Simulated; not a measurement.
# V_Na (0) in a 54-atom cell of NaCl (Fm-3m), part 2 of 2

Aim: the structure, spin and electronic states of V_Na in NaCl (Fm-3m) with charge 0. The model is a cell of 54 host atoms with 1 Na taken out.

Plane-wave PAW DFT, PBEsol; relaxation and single points of a defect supercell.

So far: The starting structure; Relaxing the atoms, PBEsol.

## 3. Single point on the relaxed structure

Level of this step: plane-wave PAW DFT, PBEsol; single point of a neutral defect supercell on the structure relaxed with PBEsol; PAW set soft_1.

Defect states can disperse in a cell of this size, so the energy is taken again at a 2×2×2 shifted mesh, on the relaxed structure. This run also reports how far each state near the gap is spread, and the spin density at the nuclei.

The sampling is now a 2×2×2 shifted mesh.

Input file q0_M1.point/input.yaml:

```yaml
crystal:
  checkpoint: "../q0_M1.relax.run"
  host: checkpoint
basis:
  ecutwfc: 420
  xc_grid: 2
hamiltonian:
  xc: pbesol
  pseudopotentials: { kind: paw, paw: { folder: soft_1 }, xc_functional: pbe }
kpoints:
  mp_grid: { grid: [2, 2, 2], shift: [0.5, 0.5, 0.5] }
magnetization:
  spin_polarized: true
  initial_magnetization: 1
  spin_locking: { lock_magnetization: hard }
scf:
  occupations: { method: fermi_dirac, width: 0.01 }
  max_iter: 60
output:
  forces: true
  eigenvalues: true
  charged_corrections:
    epsilon: 2.56
    static_epsilon: 6.02
    defect_position: [0.666667, 0.666667, 0.333333]
  eigenstates: { localisation: true }
  populations: true
  efg: {}
  band_densities: [{ bands: [v1, v1] }, { bands: [c1, c1] }]
  write_density: true
  write_potential: true
  volumetric_format: npy
checkpoint:
  read: "../q0_M1.relax.run"
  write: "../q0_M1.point.run"
  compress: false
  write_wavefunctions: false
  write_every: 100000
```

Started as:

```
> dft run input.yaml --threads 4 --pin off --max-ram 15073MiB --backend cpu --events-out ev --progress --plain --runs-dir out
```

Numbers of over 12 decimals in the logs are rounded to 6 here.

What it wrote:

```text
[...]
crystal.checkpoint: the structure is that of <dir>, a `relax` run, at its step 4: its result, under pbesol at a charge of 0 e; 53 atoms read, 0 with a starting moment; crystal.structure_sha256 for this input is
[...]
Crystal: 53 atoms, lattice volume = 1186.628 Å³
Basis set: ecut = 420 eV, 23289 PW (Γ), exchange–correlation on 160×160×160 points (8 copies of the dense FFT grid, shifted against one another)
Bands: 265, of which v1, the nominal top of the filled ones, is band 212 counted from 1 (211 counted from 0)
Symmetry: 1 space group operations
[...]
k-points: 4 of 8 (time reversal used)
[...]
Starting moments: Σ|m| = 1 μB on 53 of 53 sites; this step starts from the density that it was given
[...]
SCF iter   1: F=—  HF=-67106.868874 eV  |F-HF|=—  |Δ(HF+E_count)|=         —  Δρ=9.59e-4 (↑1.63e-4 ↓9.59e-4)  dr2=1.60e-2  dr2_m=2.58e-3  M=1.000 μB ∫|m|=1.033 μB  β_m=0.30  ethr=3.17e-6  ⟨swp⟩=8.5  Hψ=14941  notcnv=0  defer=43
[...]
spin=Collinear: Kerker preconditioning applied to the charge; magnetization (m = ρ↑ − ρ↓) channel mixes plain (no charge-response kernel on spin).
SCF iter   2: F=—  HF=-67106.867968 eV  |F-HF|=—  |Δ(HF+E_count)|=   9.06e-4  Δρ=6.56e-4 (↑1.24e-4 ↓6.56e-4)  dr2=8.71e-3  dr2_m=1.23e-3  M=1.000 μB ∫|m|=1.031 μB  β_m=0.63  ethr=3.17e-6  ⟨swp⟩=4.8  Hψ=2757  notcnv=0  defer=1
[...]
SCF iter  16: F=-67106.867430 eV  HF=-67106.867430 eV  |F-HF|=1.48e-9  |Δ(HF+E_count)|=   1.03e-9  Δρ=1.28e-7 (↑8.78e-8 ↓1.28e-7)  dr2=2.22e-9  dr2_m=2.82e-11  M=1.000 μB ∫|m|=1.030 μB  ethr=2.84e-12  ⟨swp⟩=7.0  Hψ=10047  notcnv=0
SCF 1 converged in 16 iterations: F = -67106.867430 eV  dr2 = 2.22e-9
[...]
SCF converged after 16 iterations
Stability checked in part: among states of this total moment the steps that led to this state did not find it unstable. No probe was made; neither looks for a lower state of another moment (fixed_total_moment; see scf.lower_state_search)
Magnetization: 1.0000 μB (212.0000 up, 211.0000 down)
Absolute magnetization: 1.0298 μB (∫|ρ↑−ρ↓|, with the PAW one-centre terms)
[...]
Per-site moments (μB) at R_I (Å): [(0.000610709, 1.123846), (0.027026, 1.155176), (-2.111406569457449e-5, 1.154171), [... 50 left out ...]
Free energy (F): -67106.867430 eV
[...]
Internal energy: -67106.857568 eV  (E = F + TS)
E sigma→0 (E₀):  -67106.862499 eV
Entropy (-TS):   -0.009862 eV (-0.186 meV/atom)
Fermi energy:    0.986097 (↑ 3.627319, ↓ 0.985711) eV
[...]
--- Forces (eV/Å), atoms counted from 1 ---
  atom   1  Na    -0.01302846    -0.00378275     0.01028676
  atom   2  Cl     0.00875817    -0.00770277    -0.00187454
  [... 10 atoms left out ...]
  atom  13  Na    -0.00204731    -0.00305779     0.01599751
  [... 7 atoms left out ...]
  atom  21  Na    -0.00159449    -0.00307567     0.00042322
  [... 6 atoms left out ...]
  atom  28  Cl    -0.00271994     0.00022044     0.00944243
  [... 3 atoms left out ...]
  atom  32  Cl     0.00356934     0.00922180    -0.00979880
  [... 1 atom left out ...]
  atom  34  Cl    -0.01057701    -0.00805573     0.00547668
  atom  35  Na     0.01442662     0.00272907    -0.00498026
  [... 8 atoms left out ...]
  atom  44  Cl     0.01959072     0.00103821    -0.00140693
  [... 1 atom left out ...]
  atom  46  Cl    -0.00085501    -0.01357302    -0.00169303
  atom  47  Na     0.00404025     0.01038052    -0.01015381
  [... 2 atoms left out ...]
  atom  50  Cl    -0.00072215     0.00661358    -0.00205589
  [... 3 atoms left out ...]
  max |Σ_I F_I| component: 3.56e-6 eV/Å
--- PAW observables at the nuclei: V_zz in 10²¹ V/m², potentials from the cell's mean, atoms counted from 1 ---
  [... 24 lines on atoms farther from the defect left out ...]
  atom  13  Na V_zz =    -0.075209   η = 0.4140   by run symmetry: allowed
            electrostatic potential = -975.055876 V   contact ρ = 5895.013396 e/Å³   contact ρ_s (e/Å³): all electrons -0.006898, valence -0.006608
  [... 14 lines on atoms farther from the defect left out ...]
  atom  21  Na V_zz =    -0.078027   η = 0.5606   by run symmetry: allowed
[...]
atom  28  Cl V_zz =    +1.516079   η = 0.8853   by run symmetry: allowed
[...]
atom  32  Cl V_zz =    +1.569954   η = 0.8656   by run symmetry: allowed
[...]
atom  34  Cl V_zz =    +1.558748   η = 0.8803   by run symmetry: allowed
[...]
atom  35  Na V_zz =    -0.065527   η = 0.3382   by run symmetry: allowed
[...]
atom  44  Cl V_zz =    +1.387288   η = 0.9979   by run symmetry: allowed
[...]
atom  46  Cl V_zz =    +1.428193   η = 0.9568   by run symmetry: allowed
[...]
atom  47  Na V_zz =    -0.074993   η = 0.5347   by run symmetry: allowed
[...]
atom  50  Cl V_zz =    +1.800616   η = 0.7504   by run symmetry: allowed
[...]
--- Band table (eV; the first three rows and the last of 8) ---
[...]
[... further k-points left out ...]
--- Löwdin populations: 53 sites ---
  site symbol       q [e]    m [muB]
     0     Na      8.3175    -0.0008
     1     Cl      7.6280     0.0311
  [... 10 atoms left out ...]
    12     Na      8.3104    -0.0009
  [... 7 atoms left out ...]
    20     Na      8.3104    -0.0008
  [... 6 atoms left out ...]
    27     Cl      7.5900     0.0945
  [... 3 atoms left out ...]
    31     Cl      7.5884     0.0969
  [... 1 atom left out ...]
    33     Cl      7.5889     0.0961
    34     Na      8.3104    -0.0008
  [... 8 atoms left out ...]
    43     Cl      7.5914     0.0924
  [... 1 atom left out ...]
    45     Cl      7.5908     0.0932
    46     Na      8.3103    -0.0008
  [... 2 atoms left out ...]
    49     Cl      7.5853     0.1014
  [... 3 atoms left out ...]
  spilling = 0.002388 (of n_electrons = 423.000000)
--- Band densities, each state counted as filled ---
  window                                       electrons  max residual (eV)  cut levels
  bands: [v1, v1]                    1.000000 + 1.000000             4.6e-8           1
  bands: [c1, c1]                    1.000000 + 1.000000             9.0e-5           0
```

Run time: 3 min. Hardware: 4 threads of Intel Xeon Platinum 8559C (Emerald Rapids), shared host; peak memory 5.8 GiB.

Under PBEsol at a 2×2×2 shifted mesh the largest force component on this structure is 0.03 eV/Å.

States next to the filling edge at the first k-point, on the run's own zero (eigenstates.tsv). The participation number counts the atoms that a state is spread over, of 53; bands count from 0.

| spin | band | energy (eV) | occupation | participation | largest share on | share |
| --- | --- | --- | --- | --- | --- | --- |
| down | 204 | 0.786 | 1.00 | 18.5 | Cl46 | 0.08 |
| down | 205 | 0.817 | 1.00 | 26.0 | Cl22 | 0.06 |
| down | 206 | 0.818 | 1.00 | 26.0 | Cl48 | 0.06 |
| down | 207 | 0.865 | 1.00 | 15.4 | Cl50 | 0.10 |
| down | 208 | 0.961 | 0.92 | 9.7 | Cl34 | 0.17 |
| down | 209 | 0.964 | 0.90 | 9.7 | Cl28 | 0.20 |
| down | 210 | 1.008 | 0.10 | 19.8 | Cl32 | 0.09 |
| down | 211 | 1.010 | 0.08 | 19.4 | Cl50 | 0.11 |
| down | 212 | 6.305 | 0.00 | 52.2 | Na27 | 0.02 |
| down | 213 | 7.540 | 0.00 | 52.5 | Na25 | 0.02 |
| down | 214 | 8.026 | 0.00 | 48.5 | Cl30 | 0.03 |
| up | 206 | 0.784 | 1.00 | 25.1 | Cl48 | 0.07 |
| up | 207 | 0.816 | 1.00 | 20.2 | Cl32 | 0.08 |
| up | 208 | 0.862 | 1.00 | 15.4 | Cl28 | 0.12 |
| up | 209 | 0.864 | 1.00 | 15.3 | Cl44 | 0.11 |
| up | 210 | 0.948 | 1.00 | 26.0 | Cl28 | 0.07 |
| up | 211 | 0.949 | 1.00 | 26.1 | Cl44 | 0.06 |
| up | 212 | 6.299 | 0.00 | 52.2 | Na27 | 0.02 |
| up | 213 | 7.535 | 0.00 | 52.5 | Na25 | 0.02 |
| up | 214 | 8.019 | 0.00 | 48.6 | Cl30 | 0.03 |
| up | 215 | 8.020 | 0.00 | 48.8 | Cl22 | 0.03 |
| up | 216 | 8.029 | 0.00 | 48.1 | Cl6 | 0.05 |

Löwdin populations of the atoms near the centre, and their excess over far atoms of the same element, which can also hold differences between inequivalent host sites (the log counts sites from 0):

| atom | distance from the centre (Å) | electrons | excess |
| --- | --- | --- | --- |
| Cl28 | 2.89 | 7.590 | -0.042 |
| Cl50 | 2.90 | 7.585 | -0.047 |
| Cl46 | 2.90 | 7.591 | -0.041 |
| Cl32 | 2.90 | 7.588 | -0.044 |
| Cl34 | 2.91 | 7.589 | -0.043 |
| Cl44 | 2.91 | 7.591 | -0.041 |
| Na47 | 3.89 | 8.310 | -0.004 |
| Na13 | 3.90 | 8.310 | -0.004 |

The largest moments in the atoms' spheres: Cl50 0.08, Cl32 0.08, Cl34 0.08, Cl28 0.08, Cl46 0.08, Cl44 0.08 μB.

Contact couplings A = (2/3) μ0 ge μB gN μN ρs / (2S h), for each element's most abundant magnetic isotope:

| atom | isotope | distance from the centre (Å) | contact spin density (e/Å³) | A (MHz) |
| --- | --- | --- | --- | --- |
| Cl50 | 35Cl | 2.90 | 0.0264 | 1.7 |
| Cl32 | 35Cl | 2.90 | 0.0250 | 1.6 |
| Cl34 | 35Cl | 2.91 | 0.0247 | 1.6 |
| Cl28 | 35Cl | 2.89 | 0.0246 | 1.6 |
| Cl46 | 35Cl | 2.90 | 0.0241 | 1.6 |
| Cl44 | 35Cl | 2.91 | 0.0237 | 1.5 |
| Na37 | 23Na | 3.91 | -0.00702 | -1.2 |
| Na1 | 23Na | 5.62 | -0.00697 | -1.2 |
| Na13 | 23Na | 3.90 | -0.00690 | -1.2 |
| Na35 | 23Na | 3.90 | -0.00684 | -1.2 |

Spin density in the ac plane at fractional y = 0.667, through the centre, with atoms of Na within 0.45 Å of it.

Values in units of 1e-4 e/Å³, 13 rows by 16 columns, each cell a mean:
```
 0.0  0.0  0.0 -0.1 -0.2 -0.1 -0.1 -0.2  0.0  0.0  0.0  0.0 -0.3 -0.3 -0.3 -0.2
-0.1  0.0 -0.2  0.0  0.0 -0.4 -0.1 -0.2  0.0  0.1 -0.2 -0.1 -0.1  0.1  0.5 -0.1
-0.3  0.2 -0.2 -0.2  0.1 -0.3  0.3  0.4 -0.1  0.0 -0.2 -0.1  0.1 -0.2 -0.1 -0.2
-0.2 -0.2  0.0  0.0  0.0 -0.1 -0.2 -0.1 -0.3 -0.1  0.0  0.0  0.2  0.0 -0.1  0.0
-0.1 -0.2 -0.3 -0.2 -0.2 -0.3 -0.2 -0.6 -0.4 -0.3 -0.4 -0.1 -0.3 -0.3 -0.2 -0.1
-0.2 -0.1  0.0  0.5 -0.1 -0.5 -0.3 -0.3  1.9  2.1 -0.3 -0.3 -0.4  0.0  0.5  0.0
-0.2  0.1 -0.2  0.0 -0.2 -0.7  0.9  1.4  1.0  2.2  0.4  1.2  1.7 -0.3 -0.1 -0.2
-0.1  0.2  0.1 -0.1 -0.1 -0.3  0.7  3.2  1.7  0.3 -0.1  0.9  3.7  1.4 -0.3 -0.2
 0.0 -0.1 -0.3 -0.2  0.0 -0.3 -0.4 -0.4  0.2 -0.1 -0.3 -0.3  0.2  0.0 -0.6 -0.4
-0.2 -0.1  0.0  0.1  0.1 -0.1 -0.2 -0.1  2.6  2.5  0.1 -0.1  0.6  2.5  1.8 -0.2
-0.7  0.0 -0.1 -0.1  0.1 -0.3  0.0 -0.4  0.6  2.7  0.5  1.0  1.6  1.1  1.8  0.0
-0.6  0.3  0.4 -0.1 -0.1 -0.2  0.3  0.5 -0.3 -0.2 -0.5  0.5  2.9  0.9 -0.4 -0.4
-0.3 -0.2 -0.1 -0.2 -0.1 -0.1 -0.1 -0.1 -0.3 -0.2 -0.3 -0.3 -0.1 -0.3 -0.4 -0.2
```
Columns run along a (11.9 Å), rows up along c (11.9 Å). Atoms in or near the plane, at fractional coordinates: Na at (0.99, 0.01), Na at (0.00, 0.33), Na at (0.00, 0.67), Na at (0.33, 0.00), Na at (0.34, 0.33), Na at (0.34, 0.66), Na at (0.67, 0.00), Na at (0.67, 0.66).

Electrostatic potential energy in the ac plane at fractional y = 0.667, through the centre, with atoms of Na within 0.45 Å of it. With pseudopotentials it is smooth inside the atoms' cores, unlike the true potential.

Ten even steps from '0' (-69 eV) to '9' (9 eV), each cell a mean:
```
137999999841169999998412699999984
878999999987789999999987899999998
999999999999999999999999999999999
999999999999999999999999999999999
999999999999999999999999999999999
999999999999999999999999999999999
689999998756899999986568999999864
048999998500389999984004899999850
016999999840169999998301699999984
778999999987679999999876899999998
999999999999999999999999999999999
999999999999999999999999999999999
999999999999999999999999999999999
999999999999999999999999999999999
689999998645899999999999999999854
048999998500389999999999999999840
027999999841169999999999999999983
778999999997789999999999999999998
999999999999999999999999999999999
999999999999999999999999999999999
999999999999999999999999999999999
999999999999999999998999999999989
689999998646899999986358999999853
048999998500489999985003899999840
```
Columns run along a (11.9 Å; values clipped at the 3rd and 97th percentile), rows up along c (11.9 Å). Atoms in or near the plane, at fractional coordinates: Na at (0.99, 0.01), Na at (0.00, 0.33), Na at (0.00, 0.67), Na at (0.33, 0.00), Na at (0.34, 0.33), Na at (0.34, 0.66), Na at (0.67, 0.00), Na at (0.67, 0.66).

Valence density in the ac plane at fractional y = 0.667, through the centre, with atoms of Na within 0.45 Å of it. It is the smooth field of the valence electrons, not physical close to the nuclei.

Ten steps, logarithmic in the rise over the least value, from '0' (0 e/Å³) to '9' (18 e/Å³), each cell a mean:
```
873000000269840000002687410000026
331000000013420000000123200000001
000000000000000000000000000000000
000000000000000000000000000000000
000000000000000000000000000000000
000000000000000000000000000000011
520000001364100000014641000000146
972000001599720000016996200000169
984000000269851000003798400000026
342000000014431000000144200000001
000000000000000000000000000000000
000000000000000000000000000000000
000000000000000000000000000000000
000000000110000000000000000000010
510000001465200000000000000000256
961000001599720000000000000000269
973000000269841000000000000000037
332000000013420000000000000000001
000000000000000000000000000000000
000000000000000000000000000000000
000000000000000000000000000000000
000000000110000000001100000000011
520000001465200000015762000000257
962000001699720000015997200000269
```
Columns run along a (11.9 Å), rows up along c (11.9 Å). Atoms in or near the plane, at fractional coordinates: Na at (0.99, 0.01), Na at (0.00, 0.33), Na at (0.00, 0.67), Na at (0.33, 0.00), Na at (0.34, 0.33), Na at (0.34, 0.66), Na at (0.67, 0.00), Na at (0.67, 0.66).

From the caveats of place-levels on the PBEsol run of this state at a 2×2×2 shifted mesh, each cut to its opening words:

- charge 0 (1 μB): its alignment with the host at atomic sites is doubtful: the cell is too small to show whether the defect's potential has decayed: take a larger one

## 4. What came out

```yaml
charge: 0
total_moment: 1.00 μB, locked in the input
energy_gained_in_the_first_finished_relaxation_of_this_state_as_set_up: 0.24 eV, from the randomly displaced start
largest_displacement_from_the_ideal_sites: 0.11 Å
atoms_nearest_to_the_centre: Cl 2.89, Cl 2.90, Cl 2.90, Cl 2.90, Cl 2.91, Cl 2.91 Å
states_at_the_filling_edge: filled in part
largest_moment_in_an_atom_s_sphere: 0.08 μB on Cl50; 5 others come within a tenth of that
```

In words: At charge 0 the cell relaxes by 0.24 eV from its start (a figure that depends in part on that start) in its first finished relaxation; after the last one (PBEsol) atoms stand up to 0.11 Å from the ideal sites. place-levels (PBEsol) holds charge 0 at 1 μB, and puts (+1/0) at 0.00 eV (with band filling) and (0/−1) at 0.35 eV above the valence top, with a gap of 5.01 eV. The energy fell by 0.237 eV from the randomly displaced start; against the sites as typed, Cl44 ends farthest off, by 0.11 Å, once the mean shift is taken out. Under PBEsol at a 2×2×2 shifted mesh, some levels at the filling edge are filled in part, under a smearing of 0.01 eV. What this leaves open: PBEsol makes the gap too small and tends to spread out bound carriers.

[Logs are printed without paths, hosts, clocks, repeated set-up lines and the standing remarks that a program may print on its own settings, such as how far it seeks lower states.]

[Hosts, paths, dates, database ids (printed as entryN), source tags and the programs' standing remarks are cut or masked in the printed files.]

[A defect's name tells the site on which it was built; relaxed atoms can leave that site.]

[For some hosts the program warned that the k-mesh of the response run may be too coarse for force constants and the static dielectric constant; such warnings are not shown here.]
